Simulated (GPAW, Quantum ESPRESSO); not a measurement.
# Near-edge structure at the S K edge of KTiS2 (R-3m), part 2 of 2

What does one-electron theory with a core hole give for the S K edge of KTiS2 (R-3m)?

GPAW 26.7.0; X-ray absorption from dipole matrix elements to empty bands, plane-wave PAW LDA.

So far. Step 2 (Ground state of the crystal): The mesh shows no gap, so the system is treated as a metal and the core electron is put at the Fermi level (neutral cell).

### 4. Spectrum with XCH, S atom 3

The holes are 6.3 Å apart. In GPAW the data set carries the hole's charge, so charge=0 means a charged cell and charge=-1 a neutral one. The excited electron is kept in the cell, where it fills the lowest empty states and screens the hole. After the field has converged, empty bands are computed with the density fixed and the dipole matrix elements are summed.

The absorber has 3 Ti at 2.52 Å and 3 K at 3.10 Å (distorted octahedral, site symmetry 3m).

File xas.py:

```python
import numpy as np
from ase import Atoms
from ase.parallel import parprint, paropen
from gpaw import GPAW, PW, FermiDirac, Mixer, MixerDif, setup_paths
from gpaw.test import gen
setup_paths.insert(0, '.')
gen('S', name='fch1s', xcname='LDA', corehole=(1, 0, 1), write_xml=True)
from gpaw.mpi import world
world.barrier()

atoms = Atoms('Ti3K3S6',
    cell=[[0, 6.34373291, 0],
     [5.49383385, 3.17186645, 0],
     [-1.83127795, -1.05728882, -7.29687015]],
    scaled_positions=[[0, 0, 0],
     [0.33333333, 0.33333333, 0],
     [0.66666667, 0.66666667, 0],
     [0, 0.5, 0.5],
     [0.33333333, 0.83333333, 0.5],
     [0.66666667, 0.16666667, 0.5],
     [0, 0.729474, 0.188422],
     [0.33333333, 0.06280733, 0.188422],
     [0.66666667, 0.39614067, 0.188422],
     [0, 0.270526, 0.811578],
     [0.33333333, 0.60385933, 0.811578],
     [0.66666667, 0.93719267, 0.811578]],
    pbc=True)
atoms.calc = calc = GPAW(legacy_gpaw=True, mode=PW(500, force_complex_dtype=True), xc='LDA', setups={6: 'fch1s'},
    kpts={'size': (3, 3, 3), 'gamma': True}, occupations=FermiDirac(0.1),
    charge=-1, mixer=Mixer(0.1, 5, 50), maxiter=150,
    convergence={'density': 0.0001, 'eigenstates': 1e-6}, txt='scf.txt')
energy = atoms.get_potential_energy() + calc.get_reference_energy()
ef = calc.get_fermi_level()
out = dict(energy=energy, fermi=ef, forces=atoms.get_forces().tolist())
parprint(f'all-electron energy {energy:.4f} eV, Fermi level {ef:.4f} eV')
ev = np.array([[calc.get_eigenvalues(k, s) for k in range(len(calc.get_ibz_k_points()))] for s in range(calc.get_number_of_spins())])
out['homo'], out['lumo'], out['counts'] = ev[ev < ef].max(), ev[ev > ef].min(), sorted(set((ev < ef).sum((0, 2)).tolist()))
out['filled'] = (ev[:, 0] < ef).sum(1).tolist()

from ase.units import Ha
from gpaw.xas import dipole_matrix_elements
nb = int(calc.get_number_of_electrons() / 2) + 169
top, nb = nb, nb + 8 + nb // 12
nscf = calc.fixed_density(kpts={'size': (4, 4, 3), 'gamma': True}, nbands=nb,
    convergence={'bands': top, 'eigenstates': 5e-3}, maxiter=60, txt='nscf.txt')
cell = atoms.cell.array
ops = [cell.T @ U.T @ np.linalg.inv(cell.T) for U in nscf.wfs.kd.symmetry.op_scc]
E = np.arange(-6, 34, 0.1)
fwhm = np.interp(E, [4, 25], [0.9, 3.5])
Y, X, zero, highest = 0, 0, 1e9, 1e9
for spin in range(nscf.get_number_of_spins()):
    wfs = nscf.wfs
    mine = wfs.bd.get_slice()  # this rank's bands
    A = dipole_matrix_elements(wfs.setups[6])
    eps = np.zeros((wfs.kd.nibzkpts, nb))
    d = np.zeros((3, A.shape[1], wfs.kd.nibzkpts, nb), complex)
    for kpt in wfs.kpt_u:
        if kpt.s == spin and 6 in kpt.P_ani:
            eps[kpt.k, mine] = kpt.eps_n * Ha
            d[:, :, kpt.k, mine] = (kpt.weight * wfs.nspins / 2) ** 0.5 * np.inner(A, kpt.P_ani[6])
    world.sum(eps)
    world.sum(d)
    T = np.einsum('amkn,bmkn->abkn', d, d.conj()).real
    T = sum(np.einsum('ai,ijkn,bj->abkn', R, T, R) for R in ops) / len(ops)
    empty = eps > ef
    zero, highest = min(zero, eps[empty].min()), min(highest, eps[:, top - 1].min())
    lines = [(eps, T, empty)] if spin == 0 else lines + [(eps, T, empty)]
for eps, T, empty in lines:
    f = np.einsum('aakn->akn', T).reshape(3, -1)
    x = eps.ravel() - zero
    w = np.interp(x, E, fwhm) / 2.35482
    g = np.exp(-0.5 * ((E[:, None] - x) / w) ** 2) / (w * (2 * np.pi) ** 0.5)
    Y = Y + (f * empty.ravel()) @ g.T
    X = X + (f * ~empty.ravel()) @ g.T
out.update(E=E.round(2).tolist(), xas=Y.tolist(), xes=X.tolist(), zero=zero, valid=highest - zero, nk=len(eps), nb=nb)
for i in range(0, len(E), 10):
    parprint(f'{E[i]:7.2f}', *(f'{v:10.3e}' for v in Y[:, i]))
import json
with paropen('out.json', 'w') as f:
    json.dump(out, f)
```

Started as:

```sh
OMP_NUM_THREADS=1 mpirun -n 4 gpaw python xas.py
```

Numbers of over 12 decimals in the logs are rounded to 6 here.

The log of the run:

```text
Input parameters:
  charge: -1
  convergence: {density: 0.0001,
                eigenstates: 1e-06}
  kpts: {gamma: True,
         size: (3, 3, 3)}
  maxiter: 150
  mixer: {backend: pulay,
          beta: 0.1,
          method: separate,
          nmaxold: 5,
          weight: 50}
  mode: {ecut: 500.0,
         force_complex_dtype: True,
         name: pw}
  occupations: {fixmagmom: False,
                name: fermi-dirac,
                width: 0.1}
  setups: {6: fch1s}

Initialize ...

[... PAW data sets ...]

Reference energy: -181006.330929  # eV

Spin-paired calculation

[... convergence settings ...]
Symmetries present (total): 1
  [... symmetry matrices ...]

27 k-points: 3 x 3 x 3 Monkhorst-Pack grid
14 k-points in the irreducible part of the Brillouin zone
       k-points in crystal coordinates                weights
   0:     0.00000000    0.00000000    0.00000000          1/27
   1:     0.00000000    0.00000000    0.33333333          2/27
   2:     0.00000000    0.33333333   -0.33333333          2/27
   3:     0.00000000    0.33333333    0.00000000          2/27
   4:     0.00000000    0.33333333    0.33333333          2/27
   5:     0.33333333   -0.33333333   -0.33333333          2/27
   6:     0.33333333   -0.33333333    0.00000000          2/27
   7:     0.33333333   -0.33333333    0.33333333          2/27
   8:     0.33333333    0.00000000   -0.33333333          2/27
   9:     0.33333333    0.00000000    0.00000000          2/27
          ...
  13:     0.33333333    0.33333333    0.33333333          2/27

Wave functions: Plane wave expansion
  Cutoff energy: 500.000 eV
  Number of coefficients (min, max): 6413, 6493
  Pulay-stress correction: 0.000000 eV/Ang^3 (de/decut=0.000000)
  Using FFTW library
  Wavefunction extrapolation:
    Improved wavefunction reuse through dual PAW basis

Occupation numbers: Fermi-Dirac:
  width: 0.1000  # eV

Eigensolver
   Davidson(niter=2)

Densities:
  Coarse grid: 35*35*40 grid
  Fine grid: 70*70*80 grid
  Total Charge: 0.000000

Density mixing:
  Method: separate
  Backend: pulay
  Linear mixing parameter: 0.1
  old densities: 5
  Width of damping distribution: 1.1
  Damping of long wavelength oscillations: 50

[... Hamiltonian set-up ...]
Number of atoms: 12
Number of atomic orbitals: 78
Number of bands in calculation: 64
Number of valence electrons: 100
Bands to converge: occupied

... initialized

Initializing position-dependent things.

Density initialized from atomic densities
Creating initial wave functions:
  64 bands from LCAO basis set

                    Ti
             Ti
               S
       Ti
        S        S
          K        K

            K       S

             S
       S

Atomic positions and initial magnetic moments

Positions:
   0 Ti     0.000000    0.000000    0.000000    ( 0.0000,  0.0000,  0.0000)
   1 Ti     1.831278    3.171866    0.000000    ( 0.0000,  0.0000,  0.0000)
   2 Ti     3.662556    6.343733    0.000000    ( 0.0000,  0.0000,  0.0000)
   3 K      1.831278    1.057289   -3.648435    ( 0.0000,  0.0000,  0.0000)
   4 K      3.662556    4.229155   -3.648435    ( 0.0000,  0.0000,  0.0000)
   5 K      0.000000    4.229155   -3.648435    ( 0.0000,  0.0000,  0.0000)
   6 S      3.662556    2.114578   -1.374891    ( 0.0000,  0.0000,  0.0000)
   7 S     -0.000000    2.114578   -1.374891    ( 0.0000,  0.0000,  0.0000)
   8 S      1.831278    5.286444   -1.374891    ( 0.0000,  0.0000,  0.0000)
   9 S     -0.000000   -0.000000   -5.921979    ( 0.0000,  0.0000,  0.0000)
  10 S      1.831278    3.171866   -5.921979    ( 0.0000,  0.0000,  0.0000)
  11 S      3.662556    6.343733   -5.921979    ( 0.0000,  0.0000,  0.0000)

Unit cell:
           periodic     x           y           z      points  spacing
  1. axis:    yes    0.000000    6.343733    0.000000    35     0.1570
  2. axis:    yes    5.493834    3.171866    0.000000    35     0.1522
  3. axis:    yes   -1.831278   -1.057289   -7.296870    40     0.1824

  Lengths:   6.343733   6.343733   7.597088
  Angles:  106.161187  97.999836  60.000000

Effective grid spacing dv^(1/3) = 0.1731

iter:   1   -87.199279
iter:   2   -85.822814   -0.56  -1.25
iter:   3   -83.204985   -0.81  -1.31
iter:   4   -83.205551   -1.94  -1.51
iter:   5   -83.162612c  -2.62  -1.54
iter:   6   -83.094975   -2.22  -1.58
iter:   7   -83.059809   -2.32  -1.87
iter:   8   -83.056789c  -2.99  -2.19
iter:   9   -83.048177c  -3.45  -2.35
iter:  10   -83.044388c  -4.33  -2.61
iter:  11   -83.043586c  -4.16  -2.80
iter:  12   -83.043770c  -4.83  -3.19
iter:  13   -83.043589c  -5.50  -3.22
iter:  14   -83.043572c  -5.73  -3.41
iter:  15   -83.043565c  -6.02c -3.56
iter:  16   -83.043527c  -6.12c -3.66
iter:  17   -83.043517c  -6.66c -3.83
iter:  18   -83.043520c  -6.90c -4.06c

Converged after 18 iterations.

Dipole moment: (0.362302, 0.209051, 0.413329) |e|*Ang

Energy contributions relative to reference atoms: (reference = -181006.330929)

Kinetic:        +48.199649
Potential:      -52.134363
External:        +0.000000
XC:             -76.678895
Entropy (-ST):   -0.311194
Local:           -2.274314
SIC:             +0.000000
--------------------------
Free energy:    -83.199117
Extrapolated:   -83.043520

Showing only first 2 kpts
 Kpt  Band  Eigenvalues  Occupancy
  0    48      6.37832    1.46512
  0    49      6.37837    1.46495
  0    50      6.57097    0.57039
  0    51      6.74827    0.12692

  1    48      6.38633    1.43318
  1    49      6.38645    1.43271
  1    50      6.74634    0.12924
[...]
Fermi level: 6.47909

No gap
No difference between direct/indirect transitions

Forces in eV/Ang:
  0 Ti    0.70798    0.40855    0.55127
  1 Ti   -0.70726    0.40738    0.54896
  2 Ti   -0.00065   -0.81621    0.54900
  3 K    -0.04971   -0.02886   -0.11916
  4 K    -0.00028    0.05760   -0.13032
  5 K     0.04968   -0.02895   -0.13034
  6 S    -0.00052   -0.00095   -0.42551
  7 S    -0.00030    0.00124   -0.01685
  8 S     0.00118   -0.00049   -0.01685
  9 S    -0.03474   -0.02033   -0.27114
 10 S    -0.00131    0.04249   -0.27002
 11 S     0.03589   -0.02251   -0.27010
Scalar-relativistic atomic LDA calculation for S (Sulfur, Z=16)
Core hole in 1s state (1s occupation: 1.0)
450 radial gridpoints.
|------------------------------------------------|
|------------------------------------------------|
[... the atom generator's iteration count ...]

Energy contributions:
-------------------------
Kinetic:     +307.027779
XC:           -20.036781
Potential:   -593.463960
-------------------------
Total:       -306.472962

state      eigenvalue         ekin         rmax
-----------------------------------------------
1s^1.0 :   -94.587655   125.271961        0.063
2s^2.0 :    -9.346963    20.537295        0.374
2p^6.0 :    -7.528664    20.376522        0.303
3s^2.0 :    -1.141348     3.532854        1.290
3p^4.0 :    -0.722112     2.839097        1.384
-----------------------------------------------
(units: Bohr and Hartree)

Generating PAW setup
Kinetic energy of the core from tauc = 289.375410
Cutoffs:
rc(s)=1.840
rc(p)=1.850
rc(d)=1.700
rc(vbar)=1.720
rc(comp)=1.430
rc(nct)=1.850

Kinetic energy of the core states: 288.605682
Charge: 1.0
Core electrons: 9.0
Valence electrons: 6.0
Pseudo-core charge: 0.024693
Shape function alpha=4.890
Pseudo-electron charge 6.344591
state    eigenvalue         norm
--------------------------------
3s(2) :    -1.141348     1.235204
*s    :    -0.141348
3p(4) :    -0.722112     0.962372
*p    :     0.277888
*d    :     0.000000
--------------------------------

Diagonalizing with gridspacing h=0.050

state   all-electron     PAW
-------------------------------
3s:      -1.141348    -1.142157
3p:      -0.722112    -0.722797
*d:                   -0.153507
*f:                   -0.016109
-------------------------------
all-electron energy -181089.3744 eV, Fermi level 6.4791 eV
[...]
31.00  3.237e-06  3.226e-06  2.560e-06
  32.00  3.337e-06  3.336e-06  2.592e-06
  33.00  3.180e-06  3.188e-06  2.502e-06
```

The S K spectrum, S atom 3, excited-electron core hole (neutral cell) (energy from the lowest empty level; intensity scaled to a mean of 1 over the first 20 eV; polarised curves are means over the symmetry-equivalent atoms):

```csv
E (eV),isotropic,ε ⊥ c,ε ∥ c
-2.0,0.00,0.00,0.00
-1.5,0.00,0.00,0.00
-1.0,0.01,0.01,0.00
-0.5,0.09,0.11,0.07
0.0,0.45,0.52,0.32
0.5,0.76,0.85,0.58
1.0,0.68,0.77,0.52
1.5,1.23,1.44,0.82
2.0,1.52,1.59,1.37
2.5,0.86,0.62,1.35
3.0,0.54,0.32,0.97
3.5,0.49,0.44,0.59
4.0,0.52,0.54,0.49
4.5,0.62,0.63,0.59
5.0,0.92,0.88,0.99
5.5,1.30,1.29,1.32
6.0,1.59,1.67,1.41
6.5,1.69,1.84,1.40
7.0,1.75,1.81,1.61
7.5,1.86,1.77,2.04
8.0,1.84,1.66,2.22
8.5,1.68,1.51,2.01
9.0,1.43,1.36,1.57
9.5,1.18,1.20,1.14
10.0,0.94,1.01,0.81
10.5,0.77,0.85,0.60
11.0,0.68,0.76,0.51
11.5,0.65,0.71,0.52
12.0,0.64,0.67,0.56
12.5,0.64,0.65,0.61
13.0,0.64,0.65,0.63
13.5,0.63,0.63,0.64
14.0,0.62,0.61,0.64
14.5,0.62,0.62,0.64
15.0,0.67,0.67,0.65
15.5,0.74,0.77,0.68
16.0,0.83,0.88,0.73
16.5,0.92,0.98,0.82
17.0,1.01,1.05,0.93
17.5,1.09,1.11,1.05
18.0,1.15,1.15,1.15
18.5,1.18,1.16,1.23
19.0,1.17,1.12,1.27
19.5,1.11,1.04,1.27
20.0,1.03,0.93,1.24
20.5,0.95,0.83,1.18
21.0,0.89,0.78,1.12
21.5,0.85,0.76,1.04
22.0,0.84,0.78,0.97
22.5,0.84,0.81,0.90
23.0,0.84,0.84,0.84
23.5,0.83,0.85,0.80
24.0,0.82,0.85,0.76
24.5,0.81,0.84,0.75
25.0,0.80,0.82,0.74
25.5,0.79,0.80,0.75
26.0,0.79,0.79,0.77
26.5,0.79,0.79,0.80
27.0,0.81,0.80,0.83
27.5,0.84,0.83,0.86
28.0,0.88,0.87,0.89
28.5,0.92,0.93,0.92
29.0,0.98,0.99,0.94
29.5,1.03,1.07,0.96
30.0,1.08,1.14,0.97
30.5,1.13,1.21,0.98
```

Main maxima below 24 eV (height): 0.5 eV (0.76), 1.9 eV (1.58), 7.7 eV (1.87) and 18.6 eV (1.18). A K edge sees empty p states; the first features are S p mixed into the empty d states of the Ti neighbours, and the broad ones above probably into the cations' higher empty bands.

The total-energy difference is 2473.63 eV. One term is added: -16.82 eV, since the hole is spin-paired here and a spin-polarised one costs that much less in the free atom (computed apart). The photon energy is then 2456.81 eV. The functional leaves an error in such absolute values: in the free atom LDA prices this hole 9.1 eV below PBE (computed apart), and PBE is itself good to a few eV.

### 5. Runs not followed above

These runs aren't followed: redraws of a spectrum that repeat one shown, runs with a planted fault or a state judged unsound, or a program's part that gave no sound spectrum.

| program | step | status | elapsed |
| --- | --- | --- | --- |
| Quantum ESPRESSO | ground state | converged | 95 s |
| Quantum ESPRESSO | no core hole | timeout | 7.3 min |
| Quantum ESPRESSO | supercell ground state | converged | 2.5 min |
| Quantum ESPRESSO | core-hole potential | converged | 0.61 s |
| Quantum ESPRESSO | supercell with XCH | converged | 2.5 min |
| Quantum ESPRESSO | spectrum with XCH | timeout | 10 min |
| Quantum ESPRESSO | supercell with XCH | converged | 2.6 min |
| Quantum ESPRESSO | edge energy | converged | 0 s |

### 6. What came out

| Item | Value |
| --- | --- |
| absorber and edge | S K, atom 3 of the ground-state input (counted from 1) |
| surroundings | 3 Ti at 2.52 Å and 3 K at 3.10 Å (distorted octahedral, site symmetry 3m) |
| highest intensity below 16 eV | 7.7 eV above the zero, height 1.87 |
| photon energy of the zero, with the added terms | 2456.8 eV (raw 2473.6 eV; LDA puts this hole about 9 eV below PBE, itself good to a few eV) |

The S K edge of atom 3, with 3 Ti at 2.52 Å and 3 K at 3.10 Å (distorted octahedral, site symmetry 3m), has its highest intensity of the first 16 eV at 7.7 eV above the zero, near 2465 eV in photon energy (LDA puts this hole about 9 eV below PBE, itself good to a few eV), 1.9 times the mean level of the first 20 eV (Gaussian full width 0.9 eV up to 4 eV, rising linearly to 3.5 eV at 25 eV). At the S K edge of atom 3 polarisation matters most near 2.7 eV, where the curves differ by 0.8 on this scale. The same cell was also set up in Quantum ESPRESSO; that part failed, was judged unsound or used a data set known to give false states; its runs are listed without their results. 1 further run of this session is left out of this account as redundant. The primitive cell holds an odd number of electrons, so a spin-paired run has to come out metallic; that is right for a metal, but some such compounds are magnetic or distorted insulators. The holes are only 6.3 Å apart, so the shape is probably not converged with cell size; no larger cell was run here. The mesh is coarse (0.29 Å⁻¹ between points), so small maxima may be mesh ripples. The structure is a computed Materials Project entry and may be a hypothetical form.

[Banner, clock and machine lines of the logs are left out without a mark of their own.]

[Logs are printed without paths, hosts, clocks, repeated set-up lines and the standing remarks that a program may print on its own settings, such as how far it seeks lower states.]

[Hosts, paths, dates, database ids (printed as entryN), source tags and the programs' standing remarks are cut or masked in the printed files.]

[Lists of maxima count a maximum above −3 eV only where it reaches 4 % of the highest in the window and stands out from its surroundings by 2 % of it (1.5 % where it reaches 55 %); shoulders and weaker maxima are passed over, and of the rest the first, up to two pre-edge ones and the few strongest are named.]

[This study's Quantum ESPRESSO runs used version 7.5.]
